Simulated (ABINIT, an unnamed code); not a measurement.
An input for ABINIT 10.8.3.22 (patched build) (KF (Carobbiite)):

```
acell 3*1.0 Angstrom
rprim 
  -0.000000000000 2.671850000000 2.671850000000
  2.671850000000 -0.000000000000 2.671850000000
  2.671850000000 2.671850000000 0.000000000000
ntypat 2
znucl 19 9
natom 2
typat 1 2
xred 
  0.000000000000 0.000000000000 0.000000000000
  0.500000000000 0.500000000000 0.500000000000
pp_dirpath "pseudos"
pseudos "K.upf, F.upf"
ecut 36
ngkpt 4 4 4
nshiftk 1
shiftk 0 0 0
kptopt 1
chksymbreak 0
istwfk *1
occopt 1
irdwfk 1
optdriver 3
nband 94
ecuteps 6.5
inclvkb 2
awtr 1
symchi 1
indata_prefix "in"
outdata_prefix "out"
tmpdata_prefix "tmp"
```

```sh
abinit run.abi > log
```

Q: How long will it take on 1 MPI rank of Arm Neoverse V1, shared host, and how much memory?

It took 44 s; on shared hardware allow 22 s to 87 s. Peak host memory was 0.33 GiB.

[Paths, hosts, dates, memory and timing lines, banners, echoed tables and standing remarks are left out of the program output.]

[Logs are printed without paths, hosts, clocks, repeated set-up lines and the standing remarks that a program may print on its own settings, such as how far it seeks lower states.]

[Runs of the session that timed out or met a known fault of the program may be left out.]

[Hosts, paths, dates, database ids (printed as entryN), source tags and the programs' standing remarks are cut or masked in the printed files.]

[G0W0 gaps are taken among the corrected bands and points alone; a level outside them can change the order at an edge.]

[Where the unnamed code stands beside ABINIT at settings called matched, ABINIT's density can come from a denser mesh and the files from another edition; pairs whose starting gaps differed by over 0.03 eV were left out, so agreement reads better than it is.]
